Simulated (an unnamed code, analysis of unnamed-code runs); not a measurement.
## Charge state 0 of Cr_Al in AlP (F-43m)

Aim: the structure, spin and electronic states of Cr_Al in AlP (F-43m) with charge 0. The model is a cell of 128 host atoms with 1 Al taken out and 1 Cr put in.

Calculated with the unnamed code; plane-wave PAW DFT, PBE; relaxation and single points of a defect supercell.

### Step 1. Set-up

The cell holds 128 atoms: 63 Al, 64 P and 1 Cr. Cell: a = 15.577 Å, b = 15.577 Å, c = 15.577 Å, α = 60.0°, β = 60.0°, γ = 60.0°. It derives from AlP (space group F-43m). Nearest the centre at fractional (0.500, 0.500, 0.500): Cr85 at 0.00 Å, P54 at 2.38 Å, P78 at 2.38 Å, P86 at 2.38 Å, P84 at 2.38 Å, Al87 at 3.89 Å, Al83 at 3.89 Å, Al93 at 3.89 Å.

Screening for the image-charge correction: ε∞ = 8.12, ε0 = 10.38, from a response run on this crystal (DFPT, PBE) at that run's own cell.

The cell's shortest repeat is 15.6 Å.

The run is spin-polarised, with the moment locked to 3 μB.

### Step 2. Relaxation, PBE

Each atom starts 0.05 Å or so off its site in a random direction: a symmetric start keeps its symmetry, and would miss off-centre moves and Jahn–Teller distortions. Forces are taken at the zone centre alone. The moment is locked at 3 μB to get this spin state; other moments, where tried, are runs of their own.

File q0_M3.relax_smeared/input.yaml:

```yaml
crystal:
  lattice:
    - [0.0, 11.01445076, 11.01445076]
    - [11.01445076, 0.0, 11.01445076]
    - [11.01445076, 11.01445076, 0.0]
  atoms:
    - { symbol: Al, position: [0.0, 0.0, 0.0] }
    - { symbol: P, position: [0.0625, 0.0625, 0.0625] }
[... 19 atom lines left out ...]
    - { symbol: P, position: [0.0625, 0.5625, 0.5625] }
[... 1 atom line left out ...]
    - { symbol: P, position: [0.0625, 0.5625, 0.8125] }
[... 21 atom lines left out ...]
    - { symbol: P, position: [0.3125, 0.3125, 0.5625] }
    - { symbol: Al, position: [0.25, 0.25, 0.75] }
    - { symbol: P, position: [0.3125, 0.3125, 0.8125] }
[... 3 atom lines left out ...]
    - { symbol: P, position: [0.3125, 0.5625, 0.3125] }
    - { symbol: Al, position: [0.25, 0.5, 0.5] }
    - { symbol: P, position: [0.3125, 0.5625, 0.5625] }
    - { symbol: Al, position: [0.25, 0.5, 0.75] }
    - { symbol: P, position: [0.3125, 0.5625, 0.8125] }
[... 2 atom lines left out ...]
    - { symbol: Al, position: [0.25, 0.75, 0.25] }
    - { symbol: P, position: [0.3125, 0.8125, 0.3125] }
    - { symbol: Al, position: [0.25, 0.75, 0.5] }
    - { symbol: P, position: [0.3125, 0.8125, 0.5625] }
    - { symbol: Al, position: [0.25, 0.75, 0.75] }
[... 6 atom lines left out ...]
    - { symbol: P, position: [0.5625, 0.0625, 0.5625] }
[... 1 atom line left out ...]
    - { symbol: P, position: [0.5625, 0.0625, 0.8125] }
[... 3 atom lines left out ...]
    - { symbol: P, position: [0.5625, 0.3125, 0.3125] }
    - { symbol: Al, position: [0.5, 0.25, 0.5] }
    - { symbol: P, position: [0.5625, 0.3125, 0.5625] }
    - { symbol: Al, position: [0.5, 0.25, 0.75] }
    - { symbol: P, position: [0.5625, 0.3125, 0.8125] }
[... 1 atom line left out ...]
    - { symbol: P, position: [0.5625, 0.5625, 0.0625] }
    - { symbol: Al, position: [0.5, 0.5, 0.25] }
    - { symbol: P, position: [0.5625, 0.5625, 0.3125] }
    - { symbol: Cr, position: [0.5, 0.5, 0.5], spin: 3.0 }
    - { symbol: P, position: [0.5625, 0.5625, 0.5625] }
    - { symbol: Al, position: [0.5, 0.5, 0.75] }
    - { symbol: P, position: [0.5625, 0.5625, 0.8125] }
[... 1 atom line left out ...]
    - { symbol: P, position: [0.5625, 0.8125, 0.0625] }
    - { symbol: Al, position: [0.5, 0.75, 0.25] }
    - { symbol: P, position: [0.5625, 0.8125, 0.3125] }
    - { symbol: Al, position: [0.5, 0.75, 0.5] }
    - { symbol: P, position: [0.5625, 0.8125, 0.5625] }
[... 7 atom lines left out ...]
    - { symbol: P, position: [0.8125, 0.0625, 0.5625] }
[... 4 atom lines left out ...]
    - { symbol: Al, position: [0.75, 0.25, 0.25] }
    - { symbol: P, position: [0.8125, 0.3125, 0.3125] }
    - { symbol: Al, position: [0.75, 0.25, 0.5] }
    - { symbol: P, position: [0.8125, 0.3125, 0.5625] }
    - { symbol: Al, position: [0.75, 0.25, 0.75] }
[... 2 atom lines left out ...]
    - { symbol: P, position: [0.8125, 0.5625, 0.0625] }
    - { symbol: Al, position: [0.75, 0.5, 0.25] }
    - { symbol: P, position: [0.8125, 0.5625, 0.3125] }
    - { symbol: Al, position: [0.75, 0.5, 0.5] }
[... 5 atom lines left out ...]
    - { symbol: Al, position: [0.75, 0.75, 0.25] }
[... 4 atom lines left out ...]
    - { symbol: P, position: [0.8125, 0.8125, 0.8125] }
  host:
    repeats: [4, 4, 4]
    atoms:
      - { symbol: Al, position: [0.0, 0.0, 0.0] }
      - { symbol: P, position: [0.25, 0.25, 0.25] }
basis:
  ecutwfc: 420
  xc_grid: 2
hamiltonian:
  xc: pbe
kpoints:
  mp_grid: { grid: [1, 1, 1] }
magnetization:
  spin_polarized: true
  initial_magnetization: 3
  spin_locking: { lock_magnetization: hard }
scf:
  occupations: { method: fermi_dirac, width: 0.01 }
  max_iter: 80
output:
  forces: true
  charged_corrections:
    epsilon: 8.12
    static_epsilon: 10.38
    defect_position: [0.5, 0.5, 0.5]
relax:
  f_tol: 0.01
  max_steps: 80
  random_displacement: { amplitude: 0.05, seed: 7 }
checkpoint:
  write: "../q0_M3.relax_smeared.run"
  compress: false
  write_wavefunctions: true
  write_every: 100000
```

Command:

```bash
$ dft run input.yaml --threads 4 --pin off --max-ram 14131MiB --backend cpu --events-out ev --progress --plain --runs-dir out
```

Numbers of over 12 decimals in the logs are rounded to 6 here.

Output:

```text
[... repeated set-up lines and file paths are left out, and long positions are rounded to six places ...]
Engine: dft, aarch64-unknown-linux-gnu
Pseudopotentials: kind: paw
Pseudopotential: Al, paw, valence charge 3, recommended cutoff 420 eV (normal), Al.paw
Pseudopotential: P, paw, valence charge 5, recommended cutoff 420 eV (normal), P.paw
Pseudopotential: Cr, paw, valence charge 14, recommended cutoff 420 eV (normal), Cr.paw
Functional definition: PBE
  parameter kappa = 0.804
  parameter beta = 0.066725
  exchange = pbe_x(kappa = kappa, mu = beta*pi^2/3)
  correlation = pbe_c(beta = beta)
Crystal: 128 atoms, lattice volume = 2672.505 Å³
Basis set: ecut = 420 eV, 52201 PW (Γ), exchange–correlation on 216×216×216 points (8 copies of the dense FFT grid, shifted against one another)
Bands: 391, of which v1, the nominal top of the filled ones, is band 262 counted from 1 (261 counted from 0)
Symmetry: 1 space group operations
k-points: 1
Non-local potential: Al, projectors of the file, l = 0: 2, l = 1: 2, l = 2: 1
Non-local potential: P, projectors of the file, l = 0: 2, l = 1: 2, l = 2: 2
Non-local potential: Cr, projectors of the file, l = 0: 3, l = 1: 2, l = 2: 3, l = 3: 1
PAW form: soft (Blöchl's): semilocal exchange-correlation on the pseudo side does not see the compensation charge
PAW one-centre angular grid: Al, 110 points (default); XC on 64 Gauss nodes
PAW one-centre angular grid: P, 110 points (default); XC on 64 Gauss nodes
PAW one-centre angular grid: Cr, 590 points (default); XC on 64 Gauss nodes
Initial density: superposition of atomic densities (chi_scale 0.1, normalization cell)
Starting moments: Σ|m| = 3 μB on 1 of 128 sites
Initial wavefunctions: pseudopotential atomic-orbital guess
Functional: x = pbe(κ = 0.804, μ = 0.219515), c = pbe(β = 0.066725)
SCF iter   1: F=—  HF=-85701.548000 eV  |F-HF|=—  |Δ(HF+E_count)|=         —  Δρ=4.45e-2 (↑4.45e-2 ↓2.45e-2)  dr2=1.80e2  dr2_m=6.69e0  M=3.000 μB ∫|m|=3.219 μB  β_m=0.30  ethr=3.10e-3  ⟨swp⟩=9.0  Hψ=4198  notcnv=0  defer=123
preconditioner: auto → Resta (q_TF=auto, 2.079 Å⁻¹)  ε∞=4.6  [insulator: Δε(μ)=0.041 eV  Ē_g=8.636 eV  σ=0.010 eV  W_gap=0.77  n_scr=410 (ndim 8)  ℏωp=16.3 eV  f_vac=0.000  D(μ)=25.36/eV (n_scr^D=112)  ε∞_Penn≈4.6]
spin=Collinear: Resta preconditioning applied to the charge; magnetization (m = ρ↑ − ρ↓) channel mixes plain (no charge-response kernel on spin).
SCF iter   2: F=—  HF=-85703.905339 eV  |F-HF|=—  |Δ(HF+E_count)|=    2.36e0  Δρ=5.67e-2 (↑3.49e-2 ↓5.67e-2)  dr2=3.95e2  dr2_m=3.49e0  M=3.000 μB ∫|m|=3.008 μB  β_m=0.25  ethr=3.10e-3  ⟨swp⟩=4.0  Hψ=2037  notcnv=0  defer=246
SCF iter   3: F=—  HF=-85684.677851 eV  |F-HF|=—  |Δ(HF+E_count)|=    1.92e1  Δρ=1.91e-2 (↑1.91e-2 ↓1.81e-2)  dr2=4.84e1  dr2_m=1.84e-1  M=3.000 μB ∫|m|=3.203 μB  β_m=0.22  ethr=3.10e-3  ⟨swp⟩=8.0  Hψ=2465  notcnv=0  defer=238
SCF iter   4: F=—  HF=-85677.316023 eV  |F-HF|=—  |Δ(HF+E_count)|=    7.36e0  Δρ=1.11e-2 (↑1.02e-2 ↓1.11e-2)  dr2=1.45e1  dr2_m=1.73e-1  M=3.000 μB ∫|m|=3.422 μB  β_m=0.39  ethr=3.10e-3  ⟨swp⟩=2.5  Hψ=1261  notcnv=0  defer=242
SCF iter   5: F=—  HF=-85674.701179 eV  |F-HF|=—  |Δ(HF+E_count)|=    2.61e0  Δρ=5.28e-3 (↑5.28e-3 ↓2.70e-3)  dr2=3.31e0  dr2_m=7.67e-2  M=3.000 μB ∫|m|=3.897 μB  β_m=0.55  ethr=2.76e-3  ⟨swp⟩=3.0  Hψ=1151  notcnv=0  defer=242
SCF iter   6: F=—  HF=-85674.730414 eV  |F-HF|=—  |Δ(HF+E_count)|=   2.92e-2  Δρ=1.19e-3 (↑9.89e-4 ↓1.19e-3)  dr2=4.68e-1  dr2_m=1.39e-3  M=3.000 μB ∫|m|=3.930 μB  β_m=0.62  ethr=6.33e-4  ⟨swp⟩=4.0  Hψ=757  notcnv=0  defer=243
SCF iter   7: F=—  HF=-85674.767821 eV  |F-HF|=—  |Δ(HF+E_count)|=   3.74e-2  Δρ=1.08e-3 (↑1.05e-3 ↓1.08e-3)  dr2=2.31e-1  dr2_m=3.91e-4  M=3.000 μB ∫|m|=3.954 μB  β_m=0.66  ethr=8.94e-5  ⟨swp⟩=3.5  Hψ=1078  notcnv=0  defer=244
SCF iter   8: F=—  HF=-85674.776481 eV  |F-HF|=—  |Δ(HF+E_count)|=   8.66e-3  Δρ=5.32e-4 (↑3.37e-4 ↓5.32e-4)  dr2=1.32e-2  dr2_m=3.56e-3  M=3.000 μB ∫|m|=3.931 μB  β_m=0.79  ethr=4.41e-5  ⟨swp⟩=4.5  Hψ=913  notcnv=0  defer=244
SCF iter   9: F=—  HF=-85674.780863 eV  |F-HF|=—  |Δ(HF+E_count)|=   4.38e-3  Δρ=3.14e-4 (↑1.14e-4 ↓3.14e-4)  dr2=1.94e-3  dr2_m=9.86e-4  M=3.000 μB ∫|m|=3.900 μB  β_m=0.86  ethr=2.53e-6  ⟨swp⟩=3.0  Hψ=1085  notcnv=0  defer=244
SCF iter  10: F=—  HF=-85674.781289 eV  |F-HF|=—  |Δ(HF+E_count)|=   4.26e-4  Δρ=1.48e-4 (↑1.48e-4 ↓1.40e-4)  dr2=4.15e-4  dr2_m=4.83e-4  M=3.000 μB ∫|m|=3.882 μB  β_m=0.93  ethr=3.70e-7  ⟨swp⟩=2.5  Hψ=1315  notcnv=0  defer=244
SCF iter  11: F=—  HF=-85674.781455 eV  |F-HF|=—  |Δ(HF+E_count)|=   1.66e-4  Δρ=1.11e-4 (↑1.11e-4 ↓1.44e-5)  dr2=6.11e-4  dr2_m=7.27e-5  M=3.000 μB ∫|m|=3.865 μB  β_m=0.80  ethr=7.93e-8  ⟨swp⟩=2.5  Hψ=1141  notcnv=0  defer=244
SCF iter  12: F=—  HF=-85674.781419 eV  |F-HF|=—  |Δ(HF+E_count)|=   3.58e-5  Δρ=1.22e-5 (↑1.22e-5 ↓8.38e-6)  dr2=8.80e-6  dr2_m=7.40e-7  M=3.000 μB ∫|m|=3.863 μB  β_m=0.85  ethr=7.93e-8  ⟨swp⟩=2.5  Hψ=1074  notcnv=0  defer=244
SCF iter  13: F=-85674.781422 eV  HF=-85674.781422 eV  |F-HF|=1.01e-7  |Δ(HF+E_count)|=   2.30e-6  Δρ=3.64e-6 (↑3.64e-6 ↓2.01e-6)  dr2=6.35e-7  dr2_m=1.34e-7  M=3.000 μB ∫|m|=3.863 μB  ethr=4.78e-10  ⟨swp⟩=4.5  Hψ=2128  notcnv=0
SCF 1 converged in 13 iterations: F = -85674.781422 eV  dr2 = 6.35e-7
  greatest PAW one-centre occupation: 1.000 electrons in one spin orbital (limit 2), on the Cr atom at site 84 (counted from 0), in its partial waves of l = 0
relax step   1: F+E_penalty+E_count = -85674.78142163 eV  Δ(F+E_penalty+E_count) = +0.000e0 eV  max|allowed force component| = 9.809e-1 eV/Å  Δτ_max = 0.0000 Å  (13 SCF iters, dr2 threshold 2.50e-6 eV, accepted)
[... the SCF cycles and remarks between the steps are left out from here to the last step ...]
relax step   2: F+E_penalty+E_count = -85676.57669570 eV  Δ(F+E_penalty+E_count) = -1.795e0 eV  max|allowed force component| = 3.203e-1 eV/Å  Δτ_max = 0.0711 Å  (7 SCF iters, dr2 threshold 6.01e-5 eV, accepted)
relax step   3: F+E_penalty+E_count = -85676.71127468 eV  Δ(F+E_penalty+E_count) = -1.346e-1 eV  max|allowed force component| = 4.109e-1 eV/Å  Δτ_max = 0.1679 Å  (8 SCF iters, dr2 threshold 6.41e-6 eV, accepted)
relax step   4: F+E_penalty+E_count = -85676.77149832 eV  Δ(F+E_penalty+E_count) = -6.022e-2 eV  max|allowed force component| = 7.335e-2 eV/Å  Δτ_max = 0.1123 Å  (6 SCF iters, dr2 threshold 1.80e-5 eV, accepted)
relax step   5: F+E_penalty+E_count = -85676.77429569 eV  Δ(F+E_penalty+E_count) = -2.797e-3 eV  max|allowed force component| = 3.298e-2 eV/Å  Δτ_max = 0.0102 Å  (7 SCF iters, dr2 threshold 3.36e-7 eV, accepted)
relax step   6: F+E_penalty+E_count = -85676.77397751 eV  Δ(F+E_penalty+E_count) = +3.182e-4 eV  max|allowed force component| = 8.071e-2 eV/Å  Δτ_max = 0.0144 Å  (8 SCF iters, rejected (line search))
relax step   7: F+E_penalty+E_count = -85676.77503135 eV  Δ(F+E_penalty+E_count) = -7.357e-4 eV  max|allowed force component| = 2.097e-2 eV/Å  Δτ_max = 0.0072 Å  (8 SCF iters, accepted)
relax step   8: F+E_penalty+E_count = -85676.75693191 eV  Δ(F+E_penalty+E_count) = +1.810e-2 eV  max|allowed force component| = 1.981e-1 eV/Å  Δτ_max = 0.0637 Å  (9 SCF iters, rejected (line search))
relax step   9: F+E_penalty+E_count = -85676.77644084 eV  Δ(F+E_penalty+E_count) = -1.409e-3 eV  max|allowed force component| = 6.182e-2 eV/Å  Δτ_max = 0.0312 Å  (8 SCF iters, accepted)
relax step  10: F+E_penalty+E_count = -85676.77720202 eV  Δ(F+E_penalty+E_count) = -7.612e-4 eV  max|allowed force component| = 1.958e-2 eV/Å  Δτ_max = 0.0084 Å  (6 SCF iters, dr2 threshold 1.55e-6 eV, accepted)
relax step  11: F+E_penalty+E_count = -85676.77753847 eV  Δ(F+E_penalty+E_count) = -3.364e-4 eV  max|allowed force component| = 1.191e-2 eV/Å  Δτ_max = 0.0109 Å  (8 SCF iters, accepted)
relax step  12: F+E_penalty+E_count = -85676.77732858 eV  Δ(F+E_penalty+E_count) = +2.099e-4 eV  max|allowed force component| = 2.546e-2 eV/Å  Δτ_max = 0.0085 Å  (8 SCF iters, rejected (line search))
SCF iter   1: F=—  HF=-85676.777547 eV  |F-HF|=—  |Δ(HF+E_count)|=         —  Δρ=9.79e-5 (↑9.79e-5 ↓6.71e-5)  dr2=4.63e-4  dr2_m=7.67e-5  M=3.000 μB ∫|m|=3.741 μB  β_m=0.30  ethr=1.32e-6  ⟨swp⟩=5.0  Hψ=1815  notcnv=0  defer=246
SCF iter   2: F=—  HF=-85676.777574 eV  |F-HF|=—  |Δ(HF+E_count)|=   2.69e-5  Δρ=7.10e-5 (↑7.10e-5 ↓5.01e-5)  dr2=2.29e-4  dr2_m=4.14e-5  M=3.000 μB ∫|m|=3.741 μB  β_m=0.65  ethr=8.85e-8  ⟨swp⟩=2.0  Hψ=1223  notcnv=0  defer=246
SCF iter   3: F=—  HF=-85676.777569 eV  |F-HF|=—  |Δ(HF+E_count)|=   4.51e-6  Δρ=4.04e-5 (↑4.04e-5 ↓1.89e-5)  dr2=1.34e-4  dr2_m=3.63e-6  M=3.000 μB ∫|m|=3.741 μB  β_m=0.53  ethr=4.37e-8  ⟨swp⟩=2.0  Hψ=1064  notcnv=0  defer=246
SCF iter   4: F=—  HF=-85676.777561 eV  |F-HF|=—  |Δ(HF+E_count)|=   8.48e-6  Δρ=2.01e-5 (↑2.01e-5 ↓1.04e-5)  dr2=3.08e-5  dr2_m=1.13e-6  M=3.000 μB ∫|m|=3.740 μB  β_m=0.52  ethr=2.57e-8  ⟨swp⟩=2.5  Hψ=1065  notcnv=0  defer=246
SCF iter   5: F=—  HF=-85676.777618 eV  |F-HF|=—  |Δ(HF+E_count)|=   5.68e-5  Δρ=7.33e-6 (↑7.33e-6 ↓2.33e-6)  dr2=1.66e-6  dr2_m=3.34e-7  M=3.000 μB ∫|m|=3.741 μB  β_m=0.76  ethr=5.90e-9  ⟨swp⟩=2.5  Hψ=1063  notcnv=0  defer=246
SCF iter   6: F=—  HF=-85676.777618 eV  |F-HF|=—  |Δ(HF+E_count)|=   7.48e-7  Δρ=3.21e-6 (↑3.21e-6 ↓1.61e-6)  dr2=6.39e-7  dr2_m=4.81e-8  M=3.000 μB ∫|m|=3.741 μB  β_m=0.83  ethr=3.18e-10  ⟨swp⟩=3.0  Hψ=1218  notcnv=0  defer=246
SCF iter   7: F=-85676.777619 eV  HF=-85676.777619 eV  |F-HF|=1.31e-8  |Δ(HF+E_count)|=   7.71e-8  Δρ=8.65e-7 (↑8.65e-7 ↓4.28e-7)  dr2=3.05e-8  dr2_m=4.97e-9  M=3.000 μB ∫|m|=3.741 μB  ethr=1.91e-11  ⟨swp⟩=3.0  Hψ=2382  notcnv=0
SCF 13 converged in 7 iterations: F = -85676.777619 eV  dr2 = 3.05e-8
relax step  13: F+E_penalty+E_count = -85676.77761850 eV  Δ(F+E_penalty+E_count) = -8.003e-5 eV  max|allowed force component| = 2.549e-3 eV/Å  Δτ_max = 0.0041 Å  (7 SCF iters, accepted)
NSCF: frozen V_eff on 1 k-points
the band table was solved once a step of the walk had ended and its energy, with any forces and stress, was formed, with the checks that follow a solve (3928 applications of the Hamiltonian). They found nothing against the state; [...]
SCF converged after 7 iterations
Stability checked in part: among states of this total moment the steps that led to this state did not find it unstable. No probe was made; neither looks for a lower state of another moment (fixed_total_moment; see scf.lower_state_search)
Magnetization: 3.0000 μB (263.0000 up, 260.0000 down)
Absolute magnetization: 3.7461 μB (∫|ρ↑−ρ↓|, with the PAW one-centre terms)
Spin contamination: 0.1633 ħ² per cell (⟨S²⟩ above its minimum at these occupations)
Per-site moments (μB) at R_I (Å): [(1.52694879065263e-5, 0.983689), (1.5366122128446402e-5, 0.983619), (5.49899146485843e-5, 0.983477), [... 125 left out ...]
Free energy (F): -85676.777619 eV
Harris-Foulkes:  -85676.777619 eV  (|F-HF|=1.31e-8)
Internal energy: -85676.777615 eV  (E = F + TS)
E sigma→0 (E₀):  -85676.777617 eV
Entropy (-TS):   -0.000003 eV (-0.000 meV/atom)
Fermi energy:    5.904760 (↑ 5.904760, ↓ 5.649947) eV
--- Per-component energies (eV) ---
  E_band       = -83.971584
  E_kinetic    = 6300.100184
  E_local      = -8529.629079  (includes V_loc(G=0)·N_el)
  E_nonlocal   = 2912.441955
  E_hartree    = 3044.841093
  E_xc         = -6584.020498
  E_vxc        = -5894.075226  (∫ρ·V_xc dr)
  E_paw        = -67087.727406  (= ΣΔE_a)
  E_vpaw       = -962.496781  (= ΣTr[D̂ρ^β])
  E_aug_tail   = 0.000432  (compensation charges beyond the density's cutoff)
  E_ewald      = -15732.784297
  E_smearing   = -0.000003  (= −TS)
  E_closure    = -0.000000  (closes the sum)
  Σ components = -85676.777619   (vs F -85676.777619, Δ=0.00e0)
--- Forces (eV/Å), atoms counted from 1 ---
  atom   1  Al    -0.00002642    -0.00002210     0.00002490
  atom   2  P      0.00019439    -0.00009776     0.00017498
  [... 50 atoms left out ...]
  atom  53  Al    -0.00005754    -0.00009234    -0.00028508
  atom  54  P      0.00254950     0.00026621    -0.00105532
  [... 6 atoms left out ...]
  atom  61  Al    -0.00015292     0.00012450    -0.00003855
  [... 15 atoms left out ...]
  atom  77  Al     0.00014223    -0.00012648    -0.00033987
  atom  78  P     -0.00045193    -0.00030553     0.00210553
  atom  79  Al     0.00073769    -0.00023550    -0.00059186
  [... 3 atoms left out ...]
  atom  83  Al     0.00055173     0.00025989     0.00009686
  atom  84  P     -0.00253453     0.00172209     0.00050521
  atom  85  Cr    -0.00021484     0.00060234    -0.00023986
  atom  86  P     -0.00072148    -0.00021810    -0.00122898
  [... 42 atoms left out ...]
  max |Σ_I F_I| component: 7.83e-5 eV/Å
--- Band table (eV) ---
  k-point 0 ↑: bands = ["-67.0466", "-38.4928", "-38.3733", "-38.3731", [... 383 left out ...] "10.2653", "10.3269", "10.6589", "10.6589"]
  k-point 0 ↓: bands = ["-64.2683", "-36.0317", "-35.5004", "-35.5002", [... 383 left out ...] "10.3232", "10.3460", "10.6587", "10.6587"]
--- Relaxed structure (13 steps of the walk, 10 accepted, 0 SCFs on fresh bases) ---
  F+E_penalty+E_count = -85676.77761850 eV   max|allowed force component| = 2.549e-3 eV/Å
  atoms:
    - { symbol: Al, position: [-3.4427352071914185e-5, 7.711774083691512e-5, 2.8351131065935506e-5] }
    - { symbol: P, position: [0.062664, 0.062477, 0.062431] }
    [... 50 atoms left out ...]
    - { symbol: Al, position: [0.253002, 0.500425, 0.500343] }
    - { symbol: P, position: [0.314642, 0.564666, 0.564462] }
    [... 6 atoms left out ...]
    - { symbol: Al, position: [0.249347, 0.751684, 0.501254] }
    [... 15 atoms left out ...]
    - { symbol: Al, position: [0.501227, 0.249341, 0.497827] }
    - { symbol: P, position: [0.564540, 0.314468, 0.556328] }
    - { symbol: Al, position: [0.500366, 0.253013, 0.746328] }
    [... 3 atoms left out ...]
    - { symbol: Al, position: [0.501192, 0.497861, 0.249372] }
    - { symbol: P, position: [0.564391, 0.556388, 0.314637] }
    - { symbol: Cr, position: [0.500139, 0.499973, 0.500136] }
    - { symbol: P, position: [0.556253, 0.564816, 0.564679] }
    [... 42 atoms left out ...]
```

The job ended after 12 min (4 threads of Arm Neoverse V1, shared host; peak memory 5.7 GiB).

Step by step:

| step | energy less that of the first step (eV) | largest force component (eV/Å) |
| --- | --- | --- |
| 1 | 0.0000 | 0.9809 |
| 2 | -1.7953 | 0.3203 |
| 3 | -1.9299 | 0.4109 |
| 4 | -1.9901 | 0.0734 |
| 5 | -1.9929 | 0.0330 |
| 6 | -1.9926 | 0.0807 |
| 7 | -1.9936 | 0.0210 |
| 8 | -1.9755 | 0.1981 |
| 9 | -1.9950 | 0.0618 |
| 10 | -1.9958 | 0.0196 |
| 11 | -1.9961 | 0.0119 |
| 12 | -1.9959 | 0.0255 |
| 13 | -1.9962 | 0.0025 |

Relaxation steps 6, 8, 12 were tried and not accepted.

The atoms that moved most (Å, from the sites as typed, ahead of the random displacement):

| atom | dx | dy | dz | length |
| --- | --- | --- | --- | --- |
| P86 | 0.048 | -0.045 | -0.044 | 0.079 |
| P78 | -0.048 | -0.046 | 0.044 | 0.079 |
| P54 | 0.044 | 0.045 | 0.047 | 0.079 |
| P84 | -0.045 | 0.044 | -0.047 | 0.079 |
| Al53 | 0.007 | 0.037 | 0.037 | 0.053 |
| Al91 | -0.007 | 0.037 | -0.037 | 0.053 |
| Al79 | -0.008 | -0.036 | 0.037 | 0.052 |
| Al117 | 0.009 | -0.036 | -0.037 | 0.052 |

The largest force component ends at 0.0025 eV/Å, within the tolerance of 0.01 eV/Å. The energy fell by 2.00 eV, counted from the randomly displaced start.

Neighbours of Cr85 at the end:

| atom | distance (Å) |
| --- | --- |
| P54 | 2.360 |
| P84 | 2.360 |
| P86 | 2.361 |
| P78 | 2.361 |
| Al117 | 3.840 |
| Al79 | 3.841 |
| Al91 | 3.844 |
| Al53 | 3.844 |

[end of part 1 of 2]

[Logs are printed without paths, hosts, clocks, repeated set-up lines and the standing remarks that a program may print on its own settings, such as how far it seeks lower states.]

[Hosts, paths, dates, database ids (printed as entryN), source tags and the programs' standing remarks are cut or masked in the printed files.]

[A defect's name tells the site on which it was built; relaxed atoms can leave that site.]

[For some hosts the program warned that the k-mesh of the response run may be too coarse for force constants and the static dielectric constant; such warnings are not shown here.]
